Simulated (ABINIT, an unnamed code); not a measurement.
BaMg2Sb2 (P-3m1), treated twice.

```cif
data_structure
_symmetry_space_group_name_H-M 'P 1'
_symmetry_Int_Tables_number 1
_cell_length_a 4.7700
_cell_length_b 4.7700
_cell_length_c 8.1000
_cell_angle_alpha 90.000
_cell_angle_beta 90.000
_cell_angle_gamma 120.000
_cell_volume 159.61
loop_
_atom_site_label
_atom_site_type_symbol
_atom_site_fract_x
_atom_site_fract_y
_atom_site_fract_z
_atom_site_occupancy
Ba1 Ba 0.00000 0.00000 0.00000 1
Mg2 Mg 0.33333 0.66667 0.62470 1
Mg3 Mg 0.66667 0.33333 0.37530 1
Sb4 Sb 0.33333 0.66667 0.26800 1
Sb5 Sb 0.66667 0.33333 0.73200 1
```

The cell and positions come from the Crystallography Open Database and are kept as given unless a step says otherwise. Spin-orbit coupling is left out unless a run names it.

The first (ABINIT, G0W0 on LDA, norm-conserving files, 3×3×1 mesh, 143 bands, screening to 114.3 eV, Godby-Needs plasmon pole) moved the gap on the mesh from 1.04 eV to 1.35 eV.

**Question.** What gap does the second give (ABINIT, G0W0 on LDA, norm-conserving files, 3×3×1 mesh, 143 bands, screening to 114.3 eV, Hybertsen-Louie plasmon pole)?

1.35 eV, that is −0.002 eV from the first. These two treatments agree here; that need not hold for other pole counts or grids.

In the G0W0 run levels were corrected at 2 k points alone, so a gap called «on the mesh» is the least over those, and an edge elsewhere would be missed.

A denser mesh or path gives a starting gap of 0.78 eV: the GW mesh misses a band edge, so its gaps are not the fundamental one.

Wall times in the study that this comes from, which may hold more runs than are used here (ABINIT, LDA, BaMg2Sb2, 5 atoms, cutoff 40 Ha), all on 4 MPI ranks of Intel Xeon Platinum 8488C (Sapphire Rapids), shared host:

| run | k-mesh | bands | screening cutoff | frequencies | runs | wall time |
| --- | --- | --- | --- | --- | --- | --- |
| SCF | 6×6×4 | – | – | – | 1 | 3.2 min |
| states at fixed density | 3×3×1 | 325 | – | – | 1 | 5 min |
| screening | 3×3×1 | 143 | 4.2 Ha | plasmon pole | 1 | 41 s |
| G0W0 self-energy | 3×3×1 | 143 | 4.2 Ha | plasmon pole | 2 | 14 s each |

Each time is that of one step. Some steps read the files of earlier runs, which need not all be listed here.

[Paths, hosts, dates, memory and timing lines, banners, echoed tables and standing remarks are left out of the program output.]

[Logs are printed without paths, hosts, clocks, repeated set-up lines and the standing remarks that a program may print on its own settings, such as how far it seeks lower states.]

[Runs of the session that timed out or met a known fault of the program may be left out.]

[Hosts, paths, dates, database ids (printed as entryN), source tags and the programs' standing remarks are cut or masked in the printed files.]

[G0W0 gaps are taken among the corrected bands and points alone; a level outside them can change the order at an edge.]

[Where the unnamed code stands beside ABINIT at settings called matched, ABINIT's density can come from a denser mesh and the files from another edition; pairs whose starting gaps differed by over 0.03 eV were left out, so agreement reads better than it is.]
